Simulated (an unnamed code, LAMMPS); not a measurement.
# How settings change the result for Zn44Se15S29 with crystalline order left by the classical run (88 atoms)

Aim: see how far forces, energy, pressure and gap of Zn44Se15S29 with crystalline order left by the classical run (88 atoms) move when the settings change, and what each change costs. A setting counts as converged where the r.m.s. difference of forces stays under 1 % of the r.m.s. force.

Method: Kohn-Sham DFT, PBE, PAW (set soft_2, large core), plane waves, in the unnamed code.

### Step 1. The structure

The cell holds 88 atoms: 44 Zn, 15 Se and 29 S. Cell: a = 12.241 Å, b = 12.241 Å, c = 12.241 Å, α = 90.0°, β = 90.0°, γ = 90.0°. 88 atoms (44 Zn, 15 Se, 29 S) placed at random at 4.52 g/cm³, melted at 2500 K for 10 ps at fixed volume with the Stillinger-Weber II-VI potential (Zhou et al., Phys. Rev. B 88, 085309 (2013)). Quenched from 2500 K to 300 K at 3 K/ps and fixed volume, held 5 ps.

Before any run, some limits are plain. The quench rate of 3 K/ps is orders of magnitude faster than experiment, which tends to freeze in extra defects. The starting topology of bonds comes from the classical model, and needn't be the one that DFT or experiment would give. Only the Γ point is sampled in the main run, in a cell whose shortest periodic width is 12 Å.

### Step 2. The classical run that made the cell

A classical potential supplies the starting structure, since it reaches far longer times than DFT.

This step: classical MD, Stillinger-Weber II-VI potential (Zhou et al., Phys. Rev. B 88, 085309 (2013)) (LAMMPS 22 Jul 2025 - Update 4).

File in.lmp:

```
# melt-quench of Zn44Se15S29
units metal
atom_style atomic
boundary p p p
region box block 0 12.2405 0 12.2405 0 12.2405
create_box 3 box
mass 1 65.3800   # Zn
mass 2 78.9710   # Se
mass 3 32.0600   # S
create_atoms 1 random 44 876888 NULL overlap 1.98 maxtry 2000
create_atoms 2 random 15 876895 NULL overlap 1.98 maxtry 2000
create_atoms 3 random 29 876902 NULL overlap 1.98 maxtry 2000
pair_style sw
pair_coeff * * CdTeZnSeHgS0.sw Zn Se S
neigh_modify delay 0 every 1 check yes
thermo_style custom step time temp pe press density
thermo_modify norm yes
timestep 0.001
thermo 100
min_style cg
minimize 1e-4 1e-4 200 2000
reset_timestep 0
velocity all create 2500 876889 mom yes dist gaussian
fix lim all nve/limit 0.05
fix lan all langevin 2500 2500 0.1 876890 zero yes
thermo 500
run 1000 post no
unfix lim
unfix lan
thermo 1666
fix md all nvt temp 2500 2500 0.1
run 10000 post no
unfix md
thermo 73333
fix md all nvt temp 2500 300 0.1
run 733333 post no
unfix md
thermo 2500
fix md all nvt temp 300 300 0.1
run 5000 post no
unfix md
write_dump all custom glass.dump id type xs ys zs modify sort id
```

The run is started by

```console
> lmp -in in.lmp -log none -nocite
```

Numbers of over 12 decimals in the logs are rounded to 6 here.

The log of the run:

```text
LAMMPS (22 Jul 2025 - Update 4)
Created orthogonal box = (0 0 0) to (12.2405 12.2405 12.2405)
Created 44 atoms
Created 15 atoms
Created 29 atoms
   Step          Time           Temp          PotEng         Press         Density
         0   0              0              0.32374093     623664.24      4.5189895
       100   0.1            0             -2.4386125      25256.12       4.5189895
Minimization stats:
  Stopping criterion = energy tolerance
  Energy initial, next-to-last, final =
     0.323740930129075  -2.43839953204197  -2.43861245711592
  Force two-norm initial, final = 125.92196 0.57852618
  Iterations, force evaluations = 100 142
   Step          Time           Temp          PotEng         Press         Density
         0   0              2500          -2.4386125      41629.771      4.5189895
       500   0.5            2943.6128     -2.0551167      67824.548      4.5189895
      1000   1              2770.8052     -2.0418646      57197.618      4.5189895
   Step          Time           Temp          PotEng         Press         Density
      1000   1              2770.8052     -2.0418646      57197.619      4.5189895
      1666   1.666          2516.1603     -2.0279834      63643.153      4.5189895
      3332   3.332          2867.3693     -2.0051854      69710.899      4.5189895
      4998   4.998          2146.6262     -2.064498       50460.916      4.5189895
      6664   6.664          2514.3553     -2.134465       43234.933      4.5189895
      8330   8.33           2359.25       -2.0462984      46520.931      4.5189895
      9996   9.996          2573.5695     -2.0432195      62158.843      4.5189895
[... 1 line left out ...]
   Step          Time           Temp          PotEng         Press         Density
[... 12 lines left out ...]
   Step          Time           Temp          PotEng         Press         Density
    744333   744.333        265.58032     -2.7561324      27217.72       4.5189895
    745000   745            269.81771     -2.7613091      24502.694      4.5189895
    747500   747.5          237.42711     -2.7609996      22379.741      4.5189895
    749333   749.333        302.4629      -2.7627551      24016.01       4.5189895
```

### Step 3. Plane-wave single point

The first run fixes the reference, at a cutoff of 420 eV.

File input.yaml:

```yaml
crystal:
  lattice:
    - [12.2405, 0.0, 0.0]
    - [0.0, 12.2405, 0.0]
    - [0.0, 0.0, 12.2405]
  atoms:
    - { symbol: Zn, position: [0.92326, 0.8905, 0.84888] }
    - { symbol: Zn, position: [0.20934, 0.85715, 0.90883] }
    - { symbol: Zn, position: [0.72619, 0.92888, 0.59978] }
    - { symbol: Zn, position: [0.82319, 0.10812, 0.00221] }
    - { symbol: Zn, position: [0.56689, 0.12691, 0.19114] }
    - { symbol: Zn, position: [0.31811, 0.2101, 0.65472] }
    - { symbol: Zn, position: [0.23664, 0.59745, 0.12625] }
    - { symbol: Zn, position: [0.90644, 0.14755, 0.64769] }
    - { symbol: Zn, position: [0.62633, 0.17393, 0.73211] }
    - { symbol: Zn, position: [0.52314, 0.3, 0.44313] }
    - { symbol: Zn, position: [0.35253, 0.03248, 0.3942] }
    - { symbol: Zn, position: [0.26631, 0.66999, 0.68929] }
    - { symbol: Zn, position: [0.31448, 0.30546, 0.18694] }
    - { symbol: Zn, position: [0.44792, 0.91676, 0.70819] }
    - { symbol: Zn, position: [0.67181, 0.04542, 0.44858] }
    - { symbol: Zn, position: [0.02213, 0.35988, 0.08854] }
    - { symbol: Zn, position: [0.53329, 0.55215, 0.23772] }
    - { symbol: Zn, position: [0.0863, 0.22894, 0.39627] }
    - { symbol: Zn, position: [0.78168, 0.34789, 0.25887] }
    - { symbol: Zn, position: [0.98399, 0.5374, 0.33206] }
    - { symbol: Zn, position: [0.19411, 0.77423, 0.37597] }
    - { symbol: Zn, position: [0.82507, 0.38274, 0.82345] }
    - { symbol: Zn, position: [0.48572, 0.74253, 0.48384] }
    - { symbol: Zn, position: [0.74152, 0.51021, 0.5204] }
    - { symbol: Zn, position: [0.39725, 0.84962, 0.16005] }
    - { symbol: Zn, position: [0.14358, 0.96477, 0.6259] }
    - { symbol: Zn, position: [0.96385, 0.71152, 0.58966] }
    - { symbol: Zn, position: [0.47047, 0.66364, 0.94025] }
    - { symbol: Zn, position: [0.30017, 0.47042, 0.43232] }
    - { symbol: Zn, position: [0.9844, 0.79867, 0.138] }
    - { symbol: Zn, position: [0.08878, 0.16876, 0.85303] }
    - { symbol: Zn, position: [0.06433, 0.41455, 0.64054] }
    - { symbol: Zn, position: [0.50678, 0.47166, 0.70329] }
    - { symbol: Zn, position: [0.65833, 0.91012, 0.93303] }
    - { symbol: Zn, position: [0.70636, 0.6841, 0.75644] }
    - { symbol: Zn, position: [0.77456, 0.59163, 0.06064] }
    - { symbol: Zn, position: [0.27822, 0.40735, 0.88304] }
    - { symbol: Zn, position: [0.74805, 0.88542, 0.19425] }
    - { symbol: Zn, position: [0.5844, 0.35508, 0.98625] }
    - { symbol: Zn, position: [0.7716, 0.74035, 0.34104] }
    - { symbol: Zn, position: [0.00606, 0.61118, 0.8816] }
    - { symbol: Zn, position: [0.96588, 0.9609, 0.40116] }
    - { symbol: Zn, position: [0.14628, 0.03852, 0.14647] }
    - { symbol: Zn, position: [0.38674, 0.0962, 0.9336] }
    - { symbol: Se, position: [0.23604, 0.15337, 0.28381] }
    - { symbol: Se, position: [0.16472, 0.53511, 0.77814] }
    - { symbol: Se, position: [0.45567, 0.22748, 0.06494] }
    - { symbol: Se, position: [0.14394, 0.77497, 0.57039] }
    - { symbol: Se, position: [0.94267, 0.53125, 0.52626] }
    - { symbol: Se, position: [0.62141, 0.62657, 0.39887] }
    - { symbol: Se, position: [0.39264, 0.58176, 0.57606] }
    - { symbol: Se, position: [0.20363, 0.32551, 0.52886] }
    - { symbol: Se, position: [0.01476, 0.17208, 0.04301] }
    - { symbol: Se, position: [0.33029, 0.02141, 0.59118] }
    - { symbol: Se, position: [0.744, 0.1924, 0.54797] }
    - { symbol: Se, position: [0.57654, 0.94382, 0.11832] }
    - { symbol: Se, position: [0.81298, 0.03136, 0.29746] }
    - { symbol: Se, position: [0.17591, 0.59039, 0.31767] }
    - { symbol: Se, position: [0.10799, 0.71476, 0.01509] }
    - { symbol: S, position: [0.85201, 0.83161, 0.48785] }
    - { symbol: S, position: [0.03411, 0.08416, 0.52051] }
    - { symbol: S, position: [0.70298, 0.49338, 0.71418] }
    - { symbol: S, position: [0.3708, 0.84605, 0.35635] }
    - { symbol: S, position: [0.88706, 0.65208, 0.21426] }
    - { symbol: S, position: [0.51585, 0.12051, 0.3749] }
    - { symbol: S, position: [0.74588, 0.17952, 0.17224] }
    - { symbol: S, position: [0.97755, 0.35159, 0.2751] }
    - { symbol: S, position: [0.97615, 0.28908, 0.74963] }
    - { symbol: S, position: [0.49003, 0.28425, 0.64114] }
    - { symbol: S, position: [0.2871, 0.96151, 0.03881] }
    - { symbol: S, position: [0.21436, 0.41518, 0.06933] }
    - { symbol: S, position: [0.35876, 0.77855, 0.82028] }
    - { symbol: S, position: [0.52747, 0.03113, 0.83187] }
    - { symbol: S, position: [0.80566, 0.01268, 0.76893] }
    - { symbol: S, position: [0.71514, 0.24313, 0.89353] }
    - { symbol: S, position: [0.86507, 0.9105, 0.0317] }
    - { symbol: S, position: [0.6589, 0.71052, 0.93544] }
    - { symbol: S, position: [0.46193, 0.47671, 0.88728] }
    - { symbol: S, position: [0.89519, 0.72024, 0.76396] }
    - { symbol: S, position: [0.59227, 0.80026, 0.64215] }
    - { symbol: S, position: [0.41837, 0.65814, 0.12518] }
    - { symbol: S, position: [0.42698, 0.40674, 0.3049] }
    - { symbol: S, position: [0.26794, 0.21675, 0.83792] }
    - { symbol: S, position: [0.66266, 0.45385, 0.1402] }
    - { symbol: S, position: [0.7038, 0.3495, 0.4286] }
    - { symbol: S, position: [0.90253, 0.47632, 0.97452] }
    - { symbol: S, position: [0.09529, 0.97841, 0.81238] }
    - { symbol: S, position: [0.08559, 0.89878, 0.26996] }
kpoints:
  mp_grid: { grid: [1, 1, 1] }
hamiltonian:
  xc: pbe
  pseudopotentials: { kind: paw, core: large }
scf:
  occupations: { method: fermi_dirac, width: 0.05 }
output:
  forces: true
  stress: true
  populations: true
  dos:
    method: { smearing: { sigma: 0.08 } }
    de: 0.1
    projected: { site_lists: { S: [S], Se: [Se], Zn: [Zn] } }
  eigenvalues: true
  write_density: true
  write_potential: true
  volumetric_format: npy
  elf: true
```

The run is started by

```console
> dft run input.yaml --threads 4 --pin off --max-ram 8192MiB --backend cpu --events-out ev --progress --plain --runs-dir out
```

The log of the run:

```text
Engine: dft, x86_64-unknown-linux-gnu
Pseudopotentials: kind: paw
Pseudopotential: Zn, paw, valence charge 12, recommended cutoff 420 eV (normal), Zn.paw
Pseudopotential: Se, paw, valence charge 6, recommended cutoff 420 eV (normal), Se.paw#standard-large-core
Pseudopotential: S, paw, valence charge 6, recommended cutoff 420 eV (normal), S.paw
[... 5 lines on functional and potentials left out ...]
Crystal: 88 atoms, lattice volume = 1833.992 Å³
Basis set: ecut = 420 eV, 35825 PW (Γ), exchange–correlation on 180×180×180 points (8 copies of the dense FFT grid, shifted against one another)
Bands: 484, of which v1, the nominal top of the filled ones, is band 396 counted from 1 (395 counted from 0)
Symmetry: 1 space group operations
Space group: P1 (ITA 1), of the structure as read, at distance tolerance 1.2e-4 Å
k-points: 1
[... 7 lines on functional and potentials left out ...]
Initial density: superposition of atomic densities (chi_scale 0.1, normalization cell, long waves kept (reshape's long-wave potential 0.26 eV rms))
Initial wavefunctions: pseudopotential atomic-orbital guess
Functional: x = pbe(κ = 0.804, μ = 0.219515), c = pbe(β = 0.066725)
SCF iter   1: F=—  HF=-210930.415641 eV  |F-HF|=—  |Δ(HF+E_count)|=         —  Δρ=3.89e-2  dr2=2.81e1  ethr=3.10e-3  ⟨swp⟩=8.0  Hψ=2066  notcnv=0  defer=58
preconditioner: auto → Resta (q_TF=auto, 2.372 Å⁻¹)  ε∞=6.3  [insulator: Δε(μ)=0.799 eV  Ē_g=10.644 eV  σ=0.050 eV  W_gap=1.00  n_scr=436 (ndim 8)  ℏωp=24.4 eV  f_vac=0.011  D(μ)=0.03/eV (n_scr^D=0)  ε∞_Penn≈6.3]
SCF iter   2: F=—  HF=-210925.195748 eV  |F-HF|=—  |Δ(HF+E_count)|=    5.22e0  Δρ=1.56e-2  dr2=4.30e0  ethr=3.10e-3  ⟨swp⟩=4.0  Hψ=941  notcnv=0  defer=80
SCF iter   3: F=—  HF=-210924.446588 eV  |F-HF|=—  |Δ(HF+E_count)|=   7.49e-1  Δρ=1.09e-2  dr2=1.75e0  ethr=5.43e-4  ⟨swp⟩=2.0  Hψ=807  notcnv=0  defer=80
SCF iter   4: F=—  HF=-210924.132588 eV  |F-HF|=—  |Δ(HF+E_count)|=   3.14e-1  Δρ=3.86e-3  dr2=2.53e-1  ethr=2.20e-4  ⟨swp⟩=3.0  Hψ=921  notcnv=0  defer=78
SCF iter   5: F=—  HF=-210924.145196 eV  |F-HF|=—  |Δ(HF+E_count)|=   1.26e-2  Δρ=1.22e-3  dr2=4.59e-2  ethr=3.19e-5  ⟨swp⟩=3.0  Hψ=1163  notcnv=0  defer=78
SCF iter   6: F=—  HF=-210924.164261 eV  |F-HF|=—  |Δ(HF+E_count)|=   1.91e-2  Δρ=9.16e-4  dr2=3.50e-2  ethr=5.79e-6  ⟨swp⟩=2.0  Hψ=804  notcnv=0  defer=78
SCF iter   7: F=—  HF=-210924.163866 eV  |F-HF|=—  |Δ(HF+E_count)|=   3.94e-4  Δρ=3.14e-4  dr2=3.02e-3  ethr=4.42e-6  ⟨swp⟩=2.0  Hψ=801  notcnv=0  defer=78
SCF iter   8: F=—  HF=-210924.166880 eV  |F-HF|=—  |Δ(HF+E_count)|=   3.01e-3  Δρ=1.75e-4  dr2=1.12e-3  ethr=3.81e-7  ⟨swp⟩=3.0  Hψ=868  notcnv=0  defer=78
SCF iter   9: F=—  HF=-210924.167460 eV  |F-HF|=—  |Δ(HF+E_count)|=   5.80e-4  Δρ=1.28e-4  dr2=2.61e-4  ethr=1.41e-7  ⟨swp⟩=2.0  Hψ=803  notcnv=0  defer=78
SCF iter  10: F=—  HF=-210924.167440 eV  |F-HF|=—  |Δ(HF+E_count)|=   2.00e-5  Δρ=2.54e-5  dr2=2.15e-5  ethr=3.30e-8  ⟨swp⟩=3.0  Hψ=828  notcnv=0  defer=78
SCF iter  11: F=—  HF=-210924.169334 eV  |F-HF|=—  |Δ(HF+E_count)|=   1.89e-3  Δρ=1.43e-5  dr2=4.96e-6  ethr=2.71e-9  ⟨swp⟩=3.0  Hψ=958  notcnv=0  defer=78
SCF iter  12: F=—  HF=-210924.169342 eV  |F-HF|=—  |Δ(HF+E_count)|=   8.29e-6  Δρ=1.04e-5  dr2=1.87e-6  ethr=6.26e-10  ⟨swp⟩=2.0  Hψ=804  notcnv=0  defer=78
SCF iter  13: F=—  HF=-210924.169343 eV  |F-HF|=—  |Δ(HF+E_count)|=   9.60e-7  Δρ=6.51e-6  dr2=6.75e-7  ethr=2.36e-10  ⟨swp⟩=2.0  Hψ=804  notcnv=0  defer=78
SCF iter  14: F=-210924.169343 eV  HF=-210924.169343 eV  |F-HF|=6.27e-8  |Δ(HF+E_count)|=   7.29e-8  Δρ=1.58e-6  dr2=8.65e-8  ethr=1.26e-11  ⟨swp⟩=18.0  Hψ=5561  notcnv=0
SCF 1 converged in 14 iterations: F = -210924.169343 eV  dr2 = 8.65e-8
  greatest PAW one-centre occupation: 0.987 electrons in one spin orbital (limit 2), on the Zn atom at site 33 (counted from 0), in its partial waves of l = 2
SCF converged after 14 iterations
Free energy (F): -210924.169343 eV
Harris-Foulkes:  -210924.169343 eV  (|F-HF|=6.27e-8)
Internal energy: -210924.140041 eV  (E = F + TS)
E sigma→0 (E₀):  -210924.154692 eV
Entropy (-TS):   -0.029302 eV (-0.333 meV/atom)
Fermi energy:    6.836869 eV
--- Per-component energies (eV) ---
  E_band       = 77.765251
  E_kinetic    = 10386.095556
  E_local      = -91939.749474  (includes V_loc(G=0)·N_el)
  E_nonlocal   = 28661.492655
  E_hartree    = 38390.261355
  E_xc         = -11707.289022
  E_vxc        = -6043.461292  (∫ρ·V_xc dr)
  E_paw        = -130920.734810  (= ΣΔE_a)
  E_vpaw       = -17767.151770  (= ΣTr[D̂ρ^β])
  E_aug_tail   = -0.015729  (compensation charges beyond the density's cutoff)
  E_ewald      = -53794.200572
  E_smearing   = -0.029302  (= −TS)
  E_closure    = 0.000000  (closes the sum)
  Σ components = -210924.169343   (vs F -210924.169343, Δ=0.00e0)
--- Forces (eV/Å), atoms counted from 1 ---
  atom   1  Zn     0.24268104     0.00691619    -0.44889299
  atom   2  Zn    -0.09703760    -0.26548751    -0.18812588
  atom   3  Zn     0.20923274     0.27197971     0.53484204
  atom   4  Zn     0.17516428     0.32523574     0.18524281
  atom   5  Zn    -0.17800931     0.18541913     0.04657030
  atom   6  Zn     0.01120985     0.10967572     0.02372252
  atom   7  Zn    -0.10757069    -0.23485556    -0.04406410
  atom   8  Zn    -0.03110447    -0.43026575     0.19526151
  atom   9  Zn    -0.01802557     0.03200377     0.11256122
  atom  10  Zn    -0.43803554     0.03654140    -0.00913577
  atom  11  Zn     0.03587510    -0.19097660    -0.00951799
  atom  12  Zn     0.19048821     0.67254254     0.25385435
  atom  13  Zn     0.39904223     0.21920929    -0.23243380
  atom  14  Zn     0.31636921    -0.68055822     0.37873519
[...]
atom  87  S     -0.20045288    -0.45058134    -0.24093169
  atom  88  S     -0.19494670    -0.26702874    -0.31046631
  max |Σ_I F_I| component: 3.63e-5 eV/Å
--- Stress (GPa, compression-positive) ---
        1.995184       1.234692      -1.300437
        1.234692       1.765855       2.060833
       -1.300437       2.060833       0.867676
  P = ⅓ Tr σ = 1.5429 GPa (15.429 kbar)
--- Band table (eV) ---
  k-point 0: bands = ["-7.8546", "-7.5903", "-7.3758", "-7.1194", [... 468 levels ...], "11.7231", "11.7775", "11.8301", "11.8465", "11.8766", "11.8979", "11.9361", "11.9838", "12.0310", "12.0924", "12.1318", "12.1562"]
--- Löwdin populations: 88 sites ---
  site symbol       q [e]
     0     Zn     10.7329
     1     Zn     10.7272
     2     Zn     10.9571
[...]
87      S      7.0789
  spilling = 0.011653 (of n_electrons = 792.000000)
```

Run time: 17 s. Hardware: 4 threads of AMD EPYC 9B45 (Zen 5), shared host; peak memory 2.8 GiB; 65 s of CPU time.

Reading the cycles: dr2 is the Hartree energy of the density residual (eV), the measure of convergence; HF is the Harris–Foulkes estimate of the energy, which meets the free energy F at convergence.

The program notes that potentials were chosen by core size.

The run gave:

* free energy: -210924.1693 eV
* free energy per atom: -2396.8656 eV/atom
* SCF cycles: 14
* pressure: 1.543 GPa
* r.m.s. force component: 0.3223 eV/Å
* longest force: 1.368 eV/Å
* Fermi energy: 6.837 eV
* gap (highest filled to lowest empty level): 0.3372 eV
* levels partly filled by over 2 per cent: 2
* spilling of the projection: 0.01165

The r.m.s. force component of 0.32 eV/Å and the pressure of 1.5 GPa set the scale for the differences below.

### Step 4. Accuracy high

The program's preset is set to high. The cutoff stays at 420 eV, so this doesn't test the plane-wave basis.

input.yaml, the sections that differ from step 3:

```yaml
output:
  forces: true
  stress: true
  populations: intrinsic
  dos:
    method: { smearing: { sigma: 0.1 } }
    de: 0.1
    projected: { site_lists: { S: [S], Se: [Se], Zn: [Zn] } }
  eigenvalues: true
accuracy: high
# crystal, kpoints, hamiltonian, scf: as in step 3
```

The log of the run:

```text
[...]
Crystal: 88 atoms, lattice volume = 1833.992 Å³
Basis set: ecut = 420 eV, 35825 PW (Γ), exchange–correlation on 192×192×192 points (8 copies of the dense FFT grid, shifted against one another)
Bands: 484, of which v1, the nominal top of the filled ones, is band 396 counted from 1 (395 counted from 0)
Symmetry: 1 space group operations
[...]
k-points: 1
[...]
SCF iter   1: F=—  HF=-210930.415539 eV  |F-HF|=—  |Δ(HF+E_count)|=         —  Δρ=3.89e-2  dr2=2.81e1  ethr=3.10e-3  ⟨swp⟩=8.0  Hψ=2066  notcnv=0  defer=58
[...]
SCF iter  18: F=—  HF=-210924.169343 eV  |F-HF|=—  |Δ(HF+E_count)|=  9.31e-10  Δρ=1.80e-7  dr2=9.57e-10  ethr=1.00e-12  ⟨swp⟩=3.0  Hψ=962  notcnv=0
SCF iter  19: F=-210924.169343 eV  HF=-210924.169343 eV  |F-HF|=0.00e0  |Δ(HF+E_count)|=  8.73e-10  Δρ=1.11e-7  dr2=4.58e-10  ethr=1.00e-12  ⟨swp⟩=4.0  Hψ=1632  notcnv=0
SCF 1 converged in 19 iterations: F = -210924.169343 eV  dr2 = 4.58e-10
[...]
SCF converged after 19 iterations
Free energy (F): -210924.169343 eV
[...]
Internal energy: -210924.140041 eV  (E = F + TS)
E sigma→0 (E₀):  -210924.154692 eV
Entropy (-TS):   -0.029302 eV (-0.333 meV/atom)
Fermi energy:    6.836860 eV
[...]
Σ components = -210924.169343   (vs F -210924.169343, Δ=0.00e0)
--- Forces (eV/Å), atoms counted from 1 ---
  atom   1  Zn     0.24268203     0.00691556    -0.44889073
  atom   2  Zn    -0.09703875    -0.26549162    -0.18812566
  atom   3  Zn     0.20923372     0.27197607     0.53484641
  atom   4  Zn     0.17516215     0.32523481     0.18523770
[...]
atom  88  S     -0.19494662    -0.26703134    -0.31046801
  max |Σ_I F_I| component: 2.77e-6 eV/Å
--- Stress (GPa, compression-positive) ---
        1.995231       1.234688      -1.300436
        1.234688       1.765906       2.060833
       -1.300436       2.060833       0.867731
  P = ⅓ Tr σ = 1.5430 GPa (15.430 kbar)
--- Band table (eV) ---
[...]
--- intrinsic populations: 88 sites ---
  site symbol       q [e]
     0     Zn     10.7599
     1     Zn     10.7550
     2     Zn     11.0131
[...]
87      S      7.2512
  spilling = 0.000000 (of n_electrons = 792.000000)
```

Elapsed: 20 s, on 4 threads; peak memory 2.8 GiB.

Forces differ from the reference by 0.005 meV/Å r.m.s., 0.0014 % of their size, well within a tolerance of 1 %.

(Continued in part 2 of 3.)

[Logs are printed without paths, hosts, clocks, repeated set-up lines and the standing remarks that a program may print on its own settings, such as how far it seeks lower states.]

[Hosts, paths, dates, database ids (printed as entryN), source tags and the programs' standing remarks are cut or masked in the printed files.]
